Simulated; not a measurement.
# Band gap of Sr2Nb2O7 (Cmc2_1) from density functionals to GW, part 2 of 2

Wanted: a ladder of band gaps for Sr2Nb2O7 (Cmc2_1), from density functionals to G0W0.

Density functionals, hybrids and G0W0, plane waves, PAW. Known limits of the many-body steps: finite bands, screening cutoff and k mesh; no spin-orbit coupling in G0W0; screening cutoff under 40 eV in some runs; crude mesh.

So far. Step 5 (PBE0 on the 4×4×4 mesh): Over mesh and listed points the gap is 4.871 eV, from k = (0.000, 0.500, 0.000) to k = Γ. The least direct gap found is 4.974 eV, at k = Γ. PBE0 against HSE06: 4.871 − 4.114 = +0.757 eV, with the same mesh, files and cutoff, and both edges at the same k points. Step 6 (G0W0@LDA, 4×4×2 mesh, 891 empty bands, screening to 120 …): Over all 14 irreducible mesh points the G0W0 gap is 4.253 eV, from k = (0.000, -0.500, 0.000) to k = Γ.

In doubt: masses and optical values from hybrid runs of this build are listed as unsure (steps 7, 8), which bears on the screening that GW takes from such a start.

### Step 7. G0W0@HSE06, 4×4×2 mesh, 414 empty bands, screening to 72 eV

This step: G0W0 on HSE06, plane waves, PAW.

input.yaml reads:

```yaml
crystal:
  lattice:
    - [1.9665, -13.363, 0.0]
    - [1.9665, 13.363, 0.0]
    - [0.0, 0.0, 5.683]
  atoms:
    - { symbol: Sr, position: [0.5521877735, 0.4478122265, 0.5350979701] }
    - { symbol: Sr, position: [0.4478122265, 0.5521877735, 0.0350979701] }
    - { symbol: Sr, position: [0.2884570159, 0.7115429841, 0.4875494494] }
    - { symbol: Sr, position: [0.7115429841, 0.2884570159, 0.9875494494] }
    - { symbol: Nb, position: [0.1606484813, 0.8393515187, 0.5150898079] }
    - { symbol: Nb, position: [0.8393515187, 0.1606484813, 0.0150898079] }
    - { symbol: Nb, position: [0.9434264842, 0.0565735158, 0.5349215033] }
    - { symbol: Nb, position: [0.0565735158, 0.9434264842, 0.0349215033] }
    - { symbol: O, position: [0.0935471133, 0.9064528867, 0.3315407553] }
    - { symbol: O, position: [0.9064528867, 0.0935471133, 0.8315407553] }
    - { symbol: O, position: [0.2020724294, 0.7979275706, 0.2582045411] }
    - { symbol: O, position: [0.7979275706, 0.2020724294, 0.7582045411] }
    - { symbol: O, position: [0.5473132226, 0.4526867774, 0.0581390819] }
    - { symbol: O, position: [0.4526867774, 0.5473132226, 0.5581390819] }
    - { symbol: O, position: [0.9940311537, 0.0059688463, 0.2826369759] }
    - { symbol: O, position: [0.0059688463, 0.9940311537, 0.7826369759] }
    - { symbol: O, position: [0.8925161746, 0.1074838254, 0.3171551388] }
    - { symbol: O, position: [0.1074838254, 0.8925161746, 0.8171551388] }
    - { symbol: O, position: [0.3501854685, 0.6498145315, 0.0412420124] }
    - { symbol: O, position: [0.6498145315, 0.3501854685, 0.5412420124] }
    - { symbol: O, position: [0.7875113644, 0.2124886356, 0.234822764] }
    - { symbol: O, position: [0.2124886356, 0.7875113644, 0.734822764] }
kpoints:
  mp_grid: { grid: [4, 4, 2] }
hamiltonian:
  xc: hse06
scf:
  occupations: { method: fixed }
gw:
  n_empty_bands: 414
  ecut_chi: 72
  qp_bands: [v4, c4]
  qp_kpoints: band_edges
  screening: { model: contour_deformation }
```

Launch:

```sh
dft run input.yaml --threads 24 --pin off --max-ram 82944MiB --backend cuda --events-out ev --progress --plain --runs-dir out --devices 1 --max-vram 78GiB
```

Numbers of over 12 decimals in the logs are rounded to 6 here.

The program printed:

```text
GPUs: using 1 of 1 available (devices: 1).
[...]
Crystal: 22 atoms, lattice volume = 298.680 Å³
Basis set: ecut = 420 eV, 5889 PW (Γ)
Bands: 110, of which v1, the nominal top of the filled ones, is band 88 counted from 1 (87 counted from 0)
Symmetry: 4 space group operations
[...]
k-points: 14 of 32
[...]
7    89     13.2875   -14.0976    -4.3197   -19.5825  0.8080    14.4663    14.4528  root
     7    90     13.2875   -14.0976    -4.3197   -19.5825  0.8080    14.4663    14.4528  root
     7    91     13.6231   -14.3997    -4.5438   -20.0929  0.7976    14.7878    14.7724  root
[...]
13    89     11.8431   -13.3675    -4.1342   -18.5436  0.8168    12.8942    12.8851  root
    13    90     11.8431   -13.3675    -4.1342   -18.5436  0.8168    12.8942    12.8851  root
    13    91     12.5388   -13.4153    -4.1973   -18.7044  0.8144    13.6413    13.6306  root
    13    92     12.5388   -13.4153    -4.1973   -18.7044  0.8144    13.6413    13.6306  root
```

It took 82 s on 1 × NVIDIA GB200 (shared by 2 runs) with 24 threads of Arm Neoverse V2, shared host; peak memory 4.1 GiB; 5 min of CPU time.

Numbers from this step:

| Quantity | Value |
| --- | --- |
| bands summed | 502 |
| RPA ε∞ on this mesh (eigenvalues) | 3.519, 3.780, 3.803 |
| plane waves in the screening matrix | 407 |
| G0W0 gap over the corrected points | 4.693 eV |
| k of the valence top | 0, -0.5, 0 |
| k of the conduction bottom | 0, 0, 0 |
| starting gap on the mesh | 4.113 eV |
| Z at the valence top | 0.7817 |
| Z at the conduction bottom | 0.8220 |
| least direct G0W0 gap over the corrected points | 4.848 eV |

Over all 14 irreducible mesh points the G0W0 gap is 4.693 eV, from k = (0.000, -0.500, 0.000) to k = Γ. The HSE06 gap of this run on the mesh is 4.113 eV. The two states that bound the G0W0 gap lie that far apart at the start, so the correction of the gap is 4.693 − 4.113 = +0.580 eV. G0W0@HSE06 against G0W0@LDA with 502 bands (a further run, in the table below): 4.693 − 4.273 = +0.420 eV, with the same mesh, files and cutoffs, and both edges at the same k points.

### Step 8. G0W0@PBE0, 4×4×2 mesh, 414 empty bands, screening to 72 eV

This step: G0W0 on PBE0, plane waves, PAW.

Changes to input.yaml since step 7:

```diff
@@ -31,3 +31,3 @@
 hamiltonian:
-  xc: hse06
+  xc: pbe0
 scf:
```

The program printed:

```text
GPUs: using 1 of 1 available (devices: 1).
[...]
Crystal: 22 atoms, lattice volume = 298.680 Å³
Basis set: ecut = 420 eV, 5889 PW (Γ)
Bands: 110, of which v1, the nominal top of the filled ones, is band 88 counted from 1 (87 counted from 0)
Symmetry: 4 space group operations
[...]
k-points: 14 of 32
[...]
7    89     13.6677   -14.0749    -4.1850   -19.1659  0.8196    14.5803    14.5736  root
     7    90     13.6677   -14.0749    -4.1850   -19.1659  0.8196    14.5803    14.5736  root
     7    91     14.0112   -14.3795    -4.3940   -19.6688  0.8103    14.9141    14.9065  root
[...]
13    89     12.2083   -13.3290    -4.0250   -18.1339  0.8276    12.9924    12.9881  root
    13    90     12.2083   -13.3290    -4.0250   -18.1339  0.8276    12.9924    12.9881  root
    13    91     12.9124   -13.3844    -4.0757   -18.2906  0.8254    13.7480    13.7428  root
    13    92     12.9124   -13.3844    -4.0757   -18.2906  0.8254    13.7480    13.7428  root
```

Run time: 84 s. Hardware: 1 × NVIDIA GB200 (shared by 2 runs) with 24 threads; peak memory 4.2 GiB; 5.1 min of CPU time.

Numbers from this step:

```
bands summed                                    : 502
RPA ε∞ on this mesh (eigenvalues)               : 3.344, 3.561, 3.583
plane waves in the screening matrix             : 407
G0W0 gap over the corrected points              : 4.919 eV
k of the valence top                            : 0, -0.5, 0
k of the conduction bottom                      : 0, 0, 0
starting gap on the mesh                        : 4.871 eV
Z at the valence top                            : 0.7940
Z at the conduction bottom                      : 0.8323
least direct G0W0 gap over the corrected points : 5.078 eV
```

Over all 14 irreducible mesh points the G0W0 gap is 4.919 eV, from k = (0.000, -0.500, 0.000) to k = Γ. The PBE0 gap of this run on the mesh is 4.871 eV. The two states that bound the G0W0 gap lie that far apart at the start, so the correction of the gap is 4.919 − 4.871 = +0.048 eV. G0W0@PBE0 against G0W0@HSE06 with 502 bands: 4.919 − 4.693 = +0.226 eV, with the same mesh, files and cutoffs, and both edges at the same k points. The program's warnings for this run: coarse exchange mesh.

### Step 9. The ladder

Each gap is the least one over the points named; times are wall times on shared hosts, not benchmarks. A G0W0 time includes the run's own self-consistent start. Runs with listed points see these and the mesh alone, so an edge that moves elsewhere is missed. Rows marked * are further runs, not shown as steps, whose inputs differ from the G0W0 step on the same start in the columns given; solver thresholds can differ too. Symmetry makes (0.000, 0.500, 0.000) and (0.000, -0.500, 0.000) one point.

```tsv
level	mesh	files, cutoff	bands summed, screening	points	gap (eV)	valence top	conduction bottom	least direct gap (eV)	time
LDA	6×6×4	soft_2 PAW, 420 eV	-	mesh and path	2.652	(0.000, 0.500, 0.000)	Γ	2.747	3.1 s
LDA+SOC	6×6×4	soft_2 PAW, 420 eV	-	mesh and listed points	2.650	(0.000, 0.500, 0.000)	Γ	2.746	5.6 s
HSE06	4×4×4	soft_2 PAW, 420 eV	-	mesh and listed points	4.114	(0.000, 0.500, 0.000)	Γ	4.216	37 s
PBE0	4×4×4	soft_2 PAW, 420 eV	-	mesh and listed points	4.871	(0.000, 0.500, 0.000)	Γ	4.974	36 s
G0W0@LDA*	4×4×2	soft_2 PAW, 420 eV	234, 36 eV	all 14 irreducible mesh points	4.669	(0.000, -0.500, 0.000)	Γ	4.809	12 s
G0W0@LDA*	4×4×2	soft_2 PAW, 420 eV	502, 72 eV	all 14 irreducible mesh points	4.273	(0.000, -0.500, 0.000)	Γ	4.418	28 s
G0W0@LDA	4×4×2	soft_2 PAW, 420 eV	979, 120 eV	all 14 irreducible mesh points	4.253	(0.000, -0.500, 0.000)	Γ	4.392	83 s
G0W0@LDA*	2×2×2	soft_2 PAW, 420 eV	502, 72 eV	all 6 irreducible mesh points	4.304	(0.000, -0.500, 0.000)	Γ	4.425	6.7 s
G0W0@HSE06	4×4×2	soft_2 PAW, 420 eV	502, 72 eV	all 14 irreducible mesh points	4.693	(0.000, -0.500, 0.000)	Γ	4.848	82 s
G0W0@PBE0	4×4×2	soft_2 PAW, 420 eV	502, 72 eV	all 14 irreducible mesh points	4.919	(0.000, -0.500, 0.000)	Γ	5.078	84 s
```

### Step 10. Outcome

| Item | Value |
| --- | --- |
| LDA, over mesh and path | 2.652 eV |
| LDA+SOC, over mesh and listed points | 2.650 eV |
| HSE06, over mesh and listed points | 4.114 eV |
| PBE0, over mesh and listed points | 4.871 eV |
| G0W0@LDA (979 bands, 4×4×2), over all 14 irreducible mesh points | 4.253 eV |
| G0W0@HSE06, over all 14 irreducible mesh points | 4.693 eV |
| G0W0@PBE0, over all 14 irreducible mesh points | 4.919 eV |
| known limits | finite bands, screening cutoff and k mesh; no spin-orbit coupling in G0W0; screening cutoff under 40 eV in some runs; crude mesh |

What this shows: The rows run from 2.650 eV (LDA+SOC) to 4.919 eV (G0W0@PBE0). They differ in mesh, bands and screening cutoff of G0W0 and the points over which the gap was sought as well as in level, so only pairs that share these are like for like. LDA+SOC against LDA: 2.650 − 2.652 = −0.002 eV, with the same mesh, set of files (read in its fully relativistic form for the spin-orbit run) and cutoff, and both edges at the same k points. The spin-orbit run sees mesh and listed points alone, so its gap is an upper bound: the coupling can move an edge off these points, the more so as this crystal has no centre of inversion, and the change over the zone, its sign included where it is small, is not known. PBE0 against HSE06: 4.871 − 4.114 = +0.757 eV, with the same mesh, files and cutoff, and both edges at the same k points. G0W0@HSE06 against G0W0@LDA with 502 bands: 4.693 − 4.273 = +0.420 eV, with the same mesh, files and cutoffs, and both edges at the same k points. G0W0@PBE0 against G0W0@HSE06 with 502 bands: 4.919 − 4.693 = +0.226 eV, with the same mesh, files and cutoffs, and both edges at the same k points. G0W0@LDA (979 bands, 4×4×2) moves the gap of its own start on the mesh by 4.253 − 2.652 = +1.601 eV, between the same two levels. Both edges that LDA shows over mesh and path lie at k points where levels were corrected. Levels at other points were not corrected, so a lower G0W0 gap elsewhere in the zone is not ruled out. G0W0@HSE06 moves the gap of its own start on the mesh by 4.693 − 4.113 = +0.580 eV, between the same two levels. Both edges that HSE06 shows over mesh and listed points lie at k points where levels were corrected. Levels at other points were not corrected, so a lower G0W0 gap elsewhere in the zone is not ruled out. G0W0@PBE0 moves the gap of its own start on the mesh by 4.919 − 4.871 = +0.048 eV, between the same two levels. Both edges that PBE0 shows over mesh and listed points lie at k points where levels were corrected. Levels at other points were not corrected, so a lower G0W0 gap elsewhere in the zone is not ruled out. What spin-orbit coupling does to the G0W0 levels was not computed, so no sum with the G0W0 gap is formed. For G0W0@LDA: from 234 bands and 36 eV to 979 bands and 120 eV the gap moves by 4.253 − 4.669 = −0.416 eV (rung by rung 4.669, 4.273, 4.253 eV); bands and screening cutoff rise together, so their parts are not told apart. A line in one over the bands through the two highest rungs gives 4.253 + (4.253 − 4.273) × 502 / (979 − 502) = 4.232 eV, and through the pair below 4.273 + (4.273 − 4.669) × 234 / (502 − 234) = 3.927 eV. The two differ by 0.305 eV, not under the 0.030 eV asked, so the law does not hold well over these rungs and the limit is not known. The other G0W0 rows are shown at one basis each (502 bands), so their distance from the limit is not known here. With the 2×2×2 mesh in place of the 4×4×2 mesh and all else as in the G0W0@LDA row with 502 bands, the gap differs by 4.304 − 4.273 = +0.031 eV, and that of the start by 2.648 − 2.652 = −0.004 eV. For G0W0@PBE0: the program's warnings for this run: coarse exchange mesh. The G0W0 runs are scalar-relativistic. G0W0@LDA runs of this series with other atomic data on the same mesh, not shown as steps, give 4.269 eV (hard PAW, 930 eV, 502 bands, screening to 72 eV; the table's row with the same empty bands and screening cutoff has 4.273 eV); where bands and cutoffs differ too, the part of the files is not isolated. A screening cutoff under 40 eV is crude: G0W0@LDA with 234 bands at 36 eV. The 2×2×2 mesh is crude for this cell: the images of its supercell lie only 8 Å apart.

[Paths, hosts, dates, memory and timing lines, banners, echoed tables and standing remarks are left out of the program output.]

[Logs are printed without paths, hosts, clocks, repeated set-up lines and the standing remarks that a program may print on its own settings, such as how far it seeks lower states.]

[Runs of the session that timed out or met a known fault of the program may be left out.]

[Cells called generated may have been cut or substituted from an entry of the Crystallography Open Database or the Materials Project.]

[Hosts, paths, dates, database ids (printed as entryN), source tags and the programs' standing remarks are cut or masked in the printed files.]

[Where an RPA ε∞ is given, it is that of the G0W0 mesh and is not shown converged in it. Names of k-points follow the symmetry that the program found, which can be lower than the space group named. Band edges on a path are those of the sampled points; other points can move an edge, and change direct to indirect where valleys lie close.]

[Hybrid gaps are those of their k-mesh and are not shown converged in it.]
